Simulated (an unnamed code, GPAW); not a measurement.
GaS sheet (P-6m2):

```
Ga S
1.0
     3.66403    0.00000    0.00000
     1.83201    3.17314    0.00000
     0.00000    0.00000   20.74487
Ga S
2 2
Cartesian
  0.0000 0.0000 9.1275
  0.0000 0.0000 11.6174
  3.6640 2.1154 12.6981
  3.6640 2.1154 8.0468
```

Q: How large are the leading components of χ(2) far below the gap, by density functional theory with revPBE, without spin-orbit coupling?

A: By program:

```json
{"component": "xxy", "GPAW, revPBE, without local fields, mesh 18×18×1 (nm·pm/V)": "47.0"}
```

Sizes are given without sign. The space group P-6m2 has no centre of inversion. A semilocal gap that is too small makes χ(2) too large.

Cells made by substitution are models, which may or may not match a known phase.

Measured cost of this study's runs, whether or not they are used above (revPBE, GaS, 4 atoms), all on 1 thread of Arm Neoverse V2, shared host:

| program | run | k-mesh | cutoff | wall time |
| --- | --- | --- | --- | --- |
| unnamed code | cell relaxation | 7×7×1 | 420 eV | 40 s |

Each time is that of one step. Some steps read the files of earlier runs, which need not all be listed here.

[Logs are printed without paths, hosts, clocks, repeated set-up lines and the standing remarks that a program may print on its own settings, such as how far it seeks lower states.]
